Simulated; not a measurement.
**The self-interstitial P_i (6-fold void) in BP (F-43m) at charge −3**

One charge state (−3) of a self-interstitial in BP (F-43m), run in a cell of 54 host atoms with 1 P put in.

Calculated with an electronic-structure code; plane-wave PAW DFT, r2SCAN; relaxation and single points of a defect supercell at fixed charge in a uniform background.

## Step 1: The starting structure

The cell holds 55 atoms: 27 B and 28 P. Cell: a = 9.623 Å, b = 9.623 Å, c = 9.623 Å, α = 60.0°, β = 60.0°, γ = 60.0°. It derives from BP (space group F-43m). Nearest the centre at fractional (0.792, 0.125, 0.292): P55 at 0.00 Å, P38 at 1.88 Å, B3 at 1.88 Å, B45 at 1.88 Å, P50 at 1.88 Å, P20 at 1.88 Å, B39 at 1.88 Å, P52 at 2.95 Å. The cell carries charge −3.

Coordinates:

```xyz
55
Lattice="0.0000 6.8046 6.8046 6.8046 0.0000 6.8046 6.8046 6.8046 0.0000" Properties=species:S:1:pos:R:3 pbc="T T T"
B     0.0000    0.0000    0.0000
P     3.4023    3.4023    3.4023
B     2.2682    2.2682    0.0000
P     5.6705    5.6705    3.4023
B     4.5364    4.5364    0.0000
P     7.9386    7.9386    3.4023
B     2.2682    0.0000    2.2682
P     5.6705    3.4023    5.6705
B     4.5364    2.2682    2.2682
P     7.9386    5.6705    5.6705
B     6.8046    4.5364    2.2682
P    10.2068    7.9386    5.6705
B     4.5364    0.0000    4.5364
P     7.9386    3.4023    7.9386
B     6.8046    2.2682    4.5364
P    10.2068    5.6705    7.9386
B     9.0727    4.5364    4.5364
P    12.4750    7.9386    7.9386
B     0.0000    2.2682    2.2682
P     3.4023    5.6705    5.6705
B     2.2682    4.5364    2.2682
P     5.6705    7.9386    5.6705
B     4.5364    6.8046    2.2682
P     7.9386   10.2068    5.6705
B     2.2682    2.2682    4.5364
P     5.6705    5.6705    7.9386
B     4.5364    4.5364    4.5364
P     7.9386    7.9386    7.9386
B     6.8046    6.8046    4.5364
P    10.2068   10.2068    7.9386
B     4.5364    2.2682    6.8046
P     7.9386    5.6705   10.2068
B     6.8046    4.5364    6.8046
P    10.2068    7.9386   10.2068
B     9.0727    6.8046    6.8046
P    12.4750   10.2068   10.2068
B     0.0000    4.5364    4.5364
P     3.4023    7.9386    7.9386
B     2.2682    6.8046    4.5364
P     5.6705   10.2068    7.9386
B     4.5364    9.0727    4.5364
P     7.9386   12.4750    7.9386
B     2.2682    4.5364    6.8046
P     5.6705    7.9386   10.2068
B     4.5364    6.8046    6.8046
P     7.9386   10.2068   10.2068
B     6.8046    9.0727    6.8046
P    10.2068   12.4750   10.2068
B     4.5364    4.5364    9.0727
P     7.9386    7.9386   12.4750
B     6.8046    6.8046    9.0727
P    10.2068   10.2068   12.4750
B     9.0727    9.0727    9.0727
P    12.4750   12.4750   12.4750
P     2.8352    7.3716    6.2375
```

Known beforehand: the electronic dielectric constant, 9.31, and the static one, 9.42, computed on the host (DFPT, PBEsol, on the r2SCAN cell), and a cell off the functional's own equilibrium shifts the ionic part.

The cell's shortest repeat is 9.6 Å.

The run is spin-polarised, with the moment locked to 2 μB.

## Step 2: Relaxing the atoms, r2SCAN

Each atom starts 0.05 Å or so off its site in a random direction: a symmetric start keeps its symmetry, and would miss off-centre moves and Jahn–Teller distortions. Forces are taken on a 2×2×2 shifted mesh. The cell holds 3 electrons more than the neutral one, with a uniform background that keeps it neutral on the whole. The moment is locked at 2 μB to get this spin state; other moments, where tried, are runs of their own.

qm3_M2.relax/input.yaml reads:

```yaml
crystal:
  lattice:
    - [0.0, 2.26818541, 2.26818541]
    - [2.26818541, 0.0, 2.26818541]
    - [2.26818541, 2.26818541, 0.0]
  atoms:
    - { symbol: B, position: [0.0, 0.0, 0.0] }
    - { symbol: P, position: [0.75, 0.75, 0.75] }
  supercell: [3, 3, 3]
  defects:
    - { interstitial: { symbol: P, position: [0.791667, 0.125, 0.291667] } }
total_charge: -3
basis:
  ecutwfc: 500
  xc_grid: 2
hamiltonian:
  xc: r2scan
  pseudopotentials: { kind: paw, paw: { folder: soft_1 } }
kpoints:
  mp_grid: { grid: [2, 2, 2], shift: [0.5, 0.5, 0.5] }
magnetization:
  spin_polarized: true
  initial_magnetization: 2
  spin_locking: { lock_magnetization: hard }
scf:
  occupations: { method: fixed }
  max_iter: 100
output:
  forces: true
  charged_corrections: { epsilon: 9.31, static_epsilon: 9.42 }
relax:
  f_tol: 0.02
  max_steps: 80
  random_displacement: { amplitude: 0.05, seed: 9552 }
checkpoint:
  write: "../qm3_M2.relax.run"
  compress: false
  write_wavefunctions: true
  write_every: 100000
```

Launch:

```
$ dft run input.yaml --threads 4 --pin off --max-ram 7536MiB --backend cpu --events-out ev --progress --plain --runs-dir out
```

Numbers of over 12 decimals in the logs are rounded to 6 here.

The program printed:

```text
[... repeated set-up lines and file paths are left out, and long positions are rounded to six places ...]
Warning: This run holds its total moment fixed (magnetization.spin_locking.lock_magnetization: hard) and mixes its density by anderson or broyden (scf.mixing.algorithm, typed or taken by auto). [...]
Engine: dft, x86_64-unknown-linux-gnu
Pseudopotentials: kind: paw
Pseudopotential: B, paw, valence charge 3, recommended cutoff 500 eV (meta_gga), soft_1/B.paw
Pseudopotential: P, paw, valence charge 5, recommended cutoff 500 eV (meta_gga), soft_1/P.paw
Functional definition: r2SCAN
  parameter k0 = 0.174
  parameter k1 = 0.065
  parameter a1 = 4.9479
  exchange = r2scan_x(k0 = k0, k1 = k1, a1 = a1)
  correlation = r2scan_c
Crystal: 55 atoms, lattice volume = 630.129 Å³
Basis set: ecut = 500 eV, 16049 PW (Γ), exchange–correlation on 144×144×144 points (8 copies of the dense FFT grid, shifted against one another)
Bands: 168, of which v1, the nominal top of the filled ones, is band 112 counted from 1 (111 counted from 0)
Symmetry: 1 space group operations
k-points: 4 of 8 (time reversal used)
Non-local potential: B, projectors of the file, l = 0: 2, l = 1: 2, l = 2: 1
Non-local potential: P, projectors of the file, l = 0: 2, l = 1: 2, l = 2: 1
PAW form: soft (Blöchl's): semilocal exchange-correlation on the pseudo side does not see the compensation charge
PAW frozen core: B, regenerated for the run's functional (the file was generated under x = pbe(κ = 0.804, μ = 0.219515), c = pbe(β = 0.066725))
PAW frozen core: P, regenerated for the run's functional (the file was generated under x = pbe(κ = 0.804, μ = 0.219515), c = pbe(β = 0.066725))
PAW one-centre angular grid: B, 302 points (default); XC on 223 of its mesh's 2233 points in the sphere
PAW one-centre angular grid: P, 302 points (default); XC on 160 Gauss nodes
Initial density: superposition of atomic densities (chi_scale 0.1, normalization cell)
Starting moments: Σ|m| = 2 μB on 55 of 55 sites
Initial wavefunctions: pseudopotential atomic-orbital guess
Functional: x = r2scan, c = r2scan; τ floored in thin density (d = 2e-4 eV/Å³)
SCF iter   1: F=—  HF=-25470.756277 eV  |F-HF|=—  |Δ(HF+E_count)|=         —  Δρ=4.25e-2 (↑4.25e-2 ↓4.24e-2)  dr2=5.10e1  dr2_τ=1.59e0  dr2_m=3.12e-2  M=2.000 μB ∫|m|=2.000 μB  β_m=1.20  ethr=3.10e-3  ⟨swp⟩=6.8  Hψ=5207  notcnv=0  defer=414
preconditioner: auto → Resta (q_TF=auto, 2.296 Å⁻¹)  ε∞=4.5  [insulator: Δε(μ)=0.093 eV  Ē_g=11.762 eV  n_scr=136 (ndim 8)  ℏωp=22.1 eV  f_vac=0.000  ε∞_Penn≈4.5]
spin=Collinear: Resta preconditioning applied to the charge; magnetization (m = ρ↑ − ρ↓) channel mixes plain (no charge-response kernel on spin).
SCF iter   2: F=—  HF=-25464.425432 eV  |F-HF|=—  |Δ(HF+E_count)|=    6.33e0  Δρ=2.90e-2 (↑2.90e-2 ↓2.87e-2)  dr2=2.14e1  dr2_τ=4.86e-2  dr2_m=3.62e-3  M=2.000 μB ∫|m|=2.015 μB  β_m=1.20  ethr=3.10e-3  ⟨swp⟩=2.9  Hψ=2143  notcnv=0  defer=424  κ⁻¹=1.0e0(r=1)
SCF iter   3: F=—  HF=-25461.278870 eV  |F-HF|=—  |Δ(HF+E_count)|=    3.15e0  Δρ=1.13e-2 (↑1.12e-2 ↓1.13e-2)  dr2=2.96e0  dr2_τ=1.25e-2  dr2_m=4.07e-3  M=2.000 μB ∫|m|=2.051 μB  β_m=1.20  ethr=3.10e-3  ⟨swp⟩=3.1  Hψ=1921  notcnv=0  defer=423  κ⁻¹=7.0e-2(r=2)
SCF iter   4: F=—  HF=-25461.084651 eV  |F-HF|=—  |Δ(HF+E_count)|=   1.94e-1  Δρ=5.22e-3 (↑5.22e-3 ↓5.15e-3)  dr2=6.75e-1  dr2_τ=2.58e-3  dr2_m=5.51e-4  M=2.000 μB ∫|m|=2.037 μB  β_m=1.20  ethr=1.32e-3  ⟨swp⟩=3.0  Hψ=2093  notcnv=0  defer=429  κ⁻¹=1.4e-2(r=3)
SCF iter   5: F=—  HF=-25461.060066 eV  |F-HF|=—  |Δ(HF+E_count)|=   2.46e-2  Δρ=1.95e-3 (↑1.90e-3 ↓1.95e-3)  dr2=1.07e-1  dr2_τ=2.78e-4  dr2_m=2.25e-4  M=2.000 μB ∫|m|=2.028 μB  β_m=1.20  ethr=3.01e-4  ⟨swp⟩=4.0  Hψ=2008  notcnv=0  defer=432  κ⁻¹=1.5e-3(r=4)
SCF iter   6: F=—  HF=-25461.064752 eV  |F-HF|=—  |Δ(HF+E_count)|=   4.69e-3  Δρ=6.29e-4 (↑6.29e-4 ↓6.28e-4)  dr2=5.94e-3  dr2_τ=1.13e-4  dr2_m=8.82e-5  M=2.000 μB ∫|m|=2.032 μB  β_m=1.20  ethr=4.77e-5  ⟨swp⟩=3.9  Hψ=1998  notcnv=0  defer=432  κ⁻¹=1.1e-4(r=5)
SCF iter   7: F=—  HF=-25461.066648 eV  |F-HF|=—  |Δ(HF+E_count)|=   1.90e-3  Δρ=3.80e-4 (↑3.76e-4 ↓3.80e-4)  dr2=1.80e-3  dr2_τ=5.92e-5  dr2_m=4.79e-6  M=2.000 μB ∫|m|=2.031 μB  β_m=1.20  ethr=2.65e-6  ⟨swp⟩=2.4  Hψ=2130  notcnv=0  defer=432  κ⁻¹=3.1e-5(r=6)
SCF iter   8: F=—  HF=-25461.067571 eV  |F-HF|=—  |Δ(HF+E_count)|=   9.22e-4  Δρ=1.44e-4 (↑1.44e-4 ↓1.44e-4)  dr2=2.69e-4  dr2_τ=7.15e-6  dr2_m=5.23e-6  M=2.000 μB ∫|m|=2.030 μB  β_m=1.20  ethr=8.02e-7  ⟨swp⟩=2.0  Hψ=1903  notcnv=0  defer=432  κ⁻¹=6.1e-6(r=7)
SCF iter   9: F=—  HF=-25461.067742 eV  |F-HF|=—  |Δ(HF+E_count)|=   1.71e-4  Δρ=4.59e-5 (↑4.38e-5 ↓4.59e-5)  dr2=3.69e-5  dr2_τ=2.61e-7  dr2_m=9.29e-7  M=2.000 μB ∫|m|=2.031 μB  β_m=1.20  ethr=1.20e-7  ⟨swp⟩=2.1  Hψ=1851  notcnv=0  defer=432  κ⁻¹=1.7e-6(r=8)
SCF iter  10: F=—  HF=-25461.067760 eV  |F-HF|=—  |Δ(HF+E_count)|=   1.81e-5  Δρ=1.58e-5 (↑1.52e-5 ↓1.58e-5)  dr2=4.22e-6  dr2_τ=8.47e-8  dr2_m=2.14e-7  M=2.000 μB ∫|m|=2.031 μB  β_m=1.20  ethr=4.46e-9  ⟨swp⟩=6.0  Hψ=4283  notcnv=0  κ⁻¹=3.9e-7(r=8)
SCF iter  11: F=-25461.067759 eV  HF=-25461.067760 eV  |F-HF|=9.76e-7  |Δ(HF+E_count)|=   5.38e-7  Δρ=6.75e-6 (↑6.51e-6 ↓6.75e-6)  dr2=7.24e-7  dr2_τ=4.19e-8  dr2_m=1.72e-8  M=2.000 μB ∫|m|=2.031 μB  ethr=1.89e-9  ⟨swp⟩=4.8  Hψ=3231  notcnv=0
SCF 1 converged in 11 iterations: F = -25461.067759 eV  dr2 = 7.24e-7
  greatest PAW one-centre occupation: 0.840 electrons in one spin orbital (limit 2), on the P atom at site 54 (counted from 0), in its partial waves of l = 0
relax step   1: F+E_penalty+E_count = -25461.06775864 eV  Δ(F+E_penalty+E_count) = +0.000e0 eV  max|allowed force component| = 9.966e0 eV/Å  Δτ_max = 0.0000 Å  (11 SCF iters, dr2 threshold 1.00e-5 eV, accepted)
[... the SCF cycles and remarks between the steps are left out from here to the last step ...]
relax step   2: F+E_penalty+E_count = -25464.84598879 eV  Δ(F+E_penalty+E_count) = -3.778e0 eV  max|allowed force component| = 4.280e0 eV/Å  Δτ_max = 0.1597 Å  (8 SCF iters, dr2 threshold 1.00e-4 eV, accepted)
relax step   3: F+E_penalty+E_count = -25466.41042915 eV  Δ(F+E_penalty+E_count) = -1.564e0 eV  max|allowed force component| = 1.191e0 eV/Å  Δτ_max = 0.2000 Å  (8 SCF iters, dr2 threshold 1.00e-4 eV, accepted)
relax step   4: F+E_penalty+E_count = -25467.07938114 eV  Δ(F+E_penalty+E_count) = -6.690e-1 eV  max|allowed force component| = 2.091e0 eV/Å  Δτ_max = 0.2000 Å  (8 SCF iters, dr2 threshold 1.00e-4 eV, accepted)
[...]
SCF iter   3: F=—  HF=-25468.227414 eV  |F-HF|=—  |Δ(HF+E_count)|=   1.30e-5  Δρ=4.06e-5 (↑4.02e-5 ↓4.06e-5)  dr2=2.80e-5  dr2_τ=7.75e-8  dr2_m=4.18e-8  M=2.000 μB ∫|m|=2.020 μB  β_m=1.20  ethr=6.96e-8  ⟨swp⟩=3.0  Hψ=1740  notcnv=0  defer=430  κ⁻¹=2.1e-1(r=2)
SCF iter   4: F=—  HF=-25468.227196 eV  |F-HF|=—  |Δ(HF+E_count)|=   2.18e-4  Δρ=1.43e-5 (↑1.41e-5 ↓1.43e-5)  dr2=4.77e-6  dr2_τ=9.78e-9  dr2_m=2.18e-8  M=2.000 μB ∫|m|=2.020 μB  β_m=1.20  ethr=1.25e-8  ⟨swp⟩=3.0  Hψ=1877  notcnv=0  defer=429  κ⁻¹=9.3e-3(r=3)
SCF iter   5: F=—  HF=-25468.227196 eV  |F-HF|=—  |Δ(HF+E_count)|=   3.38e-7  Δρ=4.10e-6 (↑4.02e-6 ↓4.10e-6)  dr2=2.82e-7  dr2_τ=1.42e-9  dr2_m=1.58e-8  M=2.000 μB ∫|m|=2.020 μB  β_m=1.20  ethr=2.13e-9  ⟨swp⟩=2.0  Hψ=1841  notcnv=0  defer=429  κ⁻¹=8.2e-4(r=4)
SCF iter   6: F=—  HF=-25468.227196 eV  |F-HF|=—  |Δ(HF+E_count)|=   1.63e-7  Δρ=2.23e-6 (↑2.23e-6 ↓2.19e-6)  dr2=1.14e-7  dr2_τ=3.62e-10  dr2_m=9.40e-10  M=2.000 μB ∫|m|=2.020 μB  β_m=1.20  ethr=4.46e-11  ⟨swp⟩=5.2  Hψ=3896  notcnv=0  κ⁻¹=2.6e-4(r=5)
SCF iter   7: F=—  HF=-25468.227196 eV  |F-HF|=—  |Δ(HF+E_count)|=   2.22e-8  Δρ=1.19e-6 (↑1.14e-6 ↓1.19e-6)  dr2=2.86e-8  dr2_τ=1.42e-10  dr2_m=3.52e-10  M=2.000 μB ∫|m|=2.020 μB  β_m=1.20  ethr=4.46e-11  ⟨swp⟩=4.6  Hψ=3273  notcnv=0  κ⁻¹=1.4e-4(r=6)
SCF iter   8: F=-25468.227196 eV  HF=-25468.227196 eV  |F-HF|=4.33e-10  |Δ(HF+E_count)|=   1.16e-8  Δρ=3.93e-7 (↑3.93e-7 ↓3.82e-7)  dr2=3.47e-9  dr2_τ=2.21e-11  dr2_m=9.74e-11  M=2.000 μB ∫|m|=2.020 μB  ethr=1.28e-11  ⟨swp⟩=3.8  Hψ=2891  notcnv=0
SCF 11 converged in 8 iterations: F = -25468.227196 eV  dr2 = 3.47e-9
relax step  11: F+E_penalty+E_count = -25468.22719642 eV  Δ(F+E_penalty+E_count) = -6.106e-4 eV  max|allowed force component| = 4.218e-3 eV/Å  Δτ_max = 0.0057 Å  (8 SCF iters, accepted)
NSCF: frozen V_eff on 4 k-points
the band table was solved once a step of the walk had ended and its energy, with any forces and stress, was formed, with the checks that follow a solve (8166 applications of the Hamiltonian). They found nothing against the state; [...]
iter 1 solved again at ethr=1.56e-12 eV; its pass at ethr=3.10e-3 eV (dr2=3.49e-9 eV) is discarded
SCF iter   1: F=—  HF=-25468.227196 eV  |F-HF|=—  |Δ(HF+E_count)|=         —  Δρ=3.92e-7 (↑3.92e-7 ↓3.82e-7)  dr2=3.50e-9  dr2_τ=2.21e-11  dr2_m=9.77e-11  M=2.000 μB ∫|m|=2.020 μB  β_m=1.20  ethr=1.56e-12  ⟨swp⟩=2.5  Hψ=4657  notcnv=0
SCF iter   2: F=-25468.227196 eV  HF=-25468.227196 eV  |F-HF|=3.89e-10  |Δ(HF+E_count)|=  7.75e-10  Δρ=2.78e-7 (↑2.76e-7 ↓2.78e-7)  dr2=1.84e-9  dr2_τ=9.94e-12  dr2_m=9.59e-12  M=2.000 μB ∫|m|=2.020 μB  ethr=1.56e-12  ⟨swp⟩=2.6  Hψ=2278  notcnv=0
SCF 12 converged in 2 iterations: F = -25468.227196 eV  dr2 = 1.84e-9
NSCF: frozen V_eff on 4 k-points
the band table was solved once a step of the walk had ended and its energy, with any forces and stress, was formed, with the checks that follow a solve (4931 applications of the Hamiltonian). They found nothing against the state; [...]
SCF converged after 2 iterations
Stability not checked: this state was not tested for a lower state beside it, because the mixer in use, unlike msr1, does not test its closes by its own steps (another_mixer; see scf.mixing.algorithm and scf.lower_state_search)
Magnetization: 2.0000 μB (113.0000 up, 111.0000 down)
Absolute magnetization: 2.0209 μB (∫|ρ↑−ρ↓|, with the PAW one-centre terms)
Spin contamination: 0.0015 ħ² per cell (⟨S²⟩ above its minimum at these occupations)
Per-site moments (μB) at R_I (Å): [(0.021650, 0.770800), (0.014751, 0.806655), (0.027818, 0.770061), [... 52 left out ...]
Free energy (F): -25468.227196 eV
Harris-Foulkes:  -25468.227196 eV  (|F-HF|=3.89e-10)
Internal energy: -25468.227196 eV  (E = F + TS)
E sigma→0 (E₀):  -25468.227196 eV
Fermi energy:    11.508936 (↑ 11.865000, ↓ 10.333883) eV
--- Per-component energies (eV) ---
  E_band       = 606.325540
  E_kinetic    = 3422.705872
  E_local      = -1675.100106  (includes V_loc(G=0)·N_el)
  E_nonlocal   = 1093.720688
  E_hartree    = 493.405044
  E_xc         = -2854.720232
  E_vxc        = -3075.231708  (∫ρ·V_xc dr)
  E_paw        = -18001.637422  (= ΣΔE_a)
  E_vpaw       = -287.203646  (= ΣTr[D̂ρ^β])
  E_aug_tail   = 0.000007  (compensation charges beyond the density's cutoff)
  E_vtau       = 140.624273  (kinetic-family band-sum trace: ∫τ·v_τ [+ j·A + Jᵃ·Aᵃ] dr)
  E_ewald      = -7943.559524
  E_core_change = -3.041523  (= ΣΔE_core)
  E_smearing   = -0.000000  (= −TS)
  E_closure    = 0.000000  (closes the sum)
  E_deformation_potential = -49.897912  (in the stress; not in F)
  Σ components = -25468.227196   (vs F -25468.227196, Δ=0.00e0)
--- Forces (eV/Å), atoms counted from 1 ---
  atom   1  B     -0.00348863    -0.00051154    -0.00091660
  atom   2  P      0.00121299    -0.00010531     0.00173428
  atom   3  B      0.00103452    -0.00060524     0.00002836
  [... 16 atoms left out ...]
  atom  20  P      0.00160489     0.00045157     0.00104656
  [... 1 atom left out ...]
  atom  22  P      0.00033021     0.00012178    -0.00062375
  [... 15 atoms left out ...]
  atom  38  P      0.00263138     0.00122446     0.00007024
  atom  39  B     -0.00054695     0.00049828    -0.00018680
  [... 1 atom left out ...]
  atom  41  B     -0.00049437     0.00004536     0.00116116
  [... 3 atoms left out ...]
  atom  45  B     -0.00256488    -0.00049956    -0.00242466
  [... 4 atoms left out ...]
  atom  50  P      0.00275541     0.00093588    -0.00281571
  [... 1 atom left out ...]
  atom  52  P      0.00097332     0.00007134    -0.00020426
  [... 2 atoms left out ...]
  atom  55  P     -0.00245634    -0.00204185    -0.00156439
  max |Σ_I F_I| component: 2.33e-3 eV/Å
--- Charged-cell corrections in eV (Makov–Payne, q = -3.000 e, ε = 9.420) ---
  F (periodic)     = -25468.227196  (uncorrected; the corrections below are reported, never added to it)
  E_corr1          = +2.317447  (monopole, q²α_M/2εL)
  F Makov-Payne    = -25465.909749  (F + E_corr1; no measured alignment; for a localised charge, not one spread in a band: unchecked)
  no potential alignment in this run, which stands beside a crystal: run the host's input off dft write-host-input, and read the two finished runs by dft place-levels (neither reads a slab, a wire or a sheet, whose cell leaves a vacuum)
--- Band table (eV; the first three rows and the last of 8) ---
  k-point 0 ↑: bands = ["-7.0448", "-6.0447", "-5.4713", "-5.3947", [... 160 left out ...] "16.6679", "16.7648", "16.8469", "16.8907"]
  k-point 1 ↑: bands = ["-6.7715", "-6.2994", "-5.9281", "-5.6737", [... 160 left out ...] "15.9524", "16.0032", "16.0414", "16.1218"]
  [... further k-points left out ...]
--- Relaxed structure (11 steps of the walk, 11 accepted, 0 SCFs on fresh bases) ---
  F+E_penalty+E_count = -25468.22719642 eV   max|allowed force component| = 4.218e-3 eV/Å
  atoms:
    - { symbol: B, position: [0.017100, -0.005263, -0.034015] }
    - { symbol: P, position: [0.245782, 0.251455, 0.252574] }
    - { symbol: B, position: [-0.009303, 0.024358, 0.357623] }
    [... 16 atoms left out ...]
    - { symbol: P, position: [0.568422, 0.258373, 0.256092] }
    [... 1 atom left out ...]
    - { symbol: P, position: [0.578226, 0.253573, 0.586700] }
    [... 15 atoms left out ...]
    - { symbol: P, position: [0.912256, 0.265220, 0.257258] }
    - { symbol: B, position: [0.638614, 0.012189, 0.347761] }
    [... 1 atom left out ...]
    - { symbol: B, position: [0.660923, 0.003360, 0.671435] }
    [... 3 atoms left out ...]
    - { symbol: B, position: [0.659549, 0.339389, 0.337896] }
    [... 4 atoms left out ...]
    - { symbol: P, position: [1.034319, 0.852275, 0.185211] }
    [... 1 atom left out ...]
    - { symbol: P, position: [0.910227, 0.921866, 0.593238] }
    [... 2 atoms left out ...]
    - { symbol: P, position: [0.845105, 0.042449, 0.266139] }
```

Elapsed: 4.7 min, on 4 threads of Intel Xeon 6975P-C (Granite Rapids), shared host; peak memory 3.7 GiB; 18 min of CPU time.

Step by step:

```tsv
step	energy less that of the first step (eV)	largest force component (eV/Å)
1	0.0000	9.9657
2	-3.7782	4.2796
3	-5.3427	1.1906
4	-6.0116	2.0911
5	-6.3565	1.4711
6	-6.8665	0.7185
7	-7.0711	0.6955
8	-7.1547	0.1636
9	-7.1584	0.0664
10	-7.1588	0.0371
11	-7.1594	0.0042
```

The atoms that moved most (Å, from the sites as typed, ahead of the random displacement, the mean shift of all atoms taken out):

```tsv
atom	dx	dy	dz	length
P50	-0.876	0.361	0.369	1.017
P55	-0.733	0.191	-0.191	0.781
B3	0.334	0.103	0.109	0.366
B1	-0.265	-0.114	0.087	0.301
B39	0.184	-0.091	-0.101	0.229
B15	-0.132	0.063	-0.102	0.178
P38	0.156	0.021	0.080	0.176
P20	0.101	-0.059	-0.038	0.123
```

The largest force component ends at 0.0042 eV/Å, within the tolerance of 0.02 eV/Å. The energy fell by 7.16 eV, counted from the randomly displaced start.

Neighbours of P55 at the end:

```tsv
atom	distance (Å)
B39	1.855
B3	1.899
P50	1.986
P20	2.437
P38	2.483
B1	2.661
B45	2.733
P42	2.765
```

Among the bonds that opened: P50–B39 1.96 to 3.15 Å.

Among the atoms that came to bonding distance: P50–P8 2.45 Å (from 3.21).

(Part 1 of 2 ends here.)

[Logs are printed without paths, hosts, clocks, repeated set-up lines and the standing remarks that a program may print on its own settings, such as how far it seeks lower states.]

[Hosts, paths, dates, database ids (printed as entryN), source tags and the programs' standing remarks are cut or masked in the printed files.]

[A defect's name tells the site on which it was built; relaxed atoms can leave that site.]

[For some hosts the program warned that the k-mesh of the response run may be too coarse for force constants and the static dielectric constant; such warnings are not shown here.]
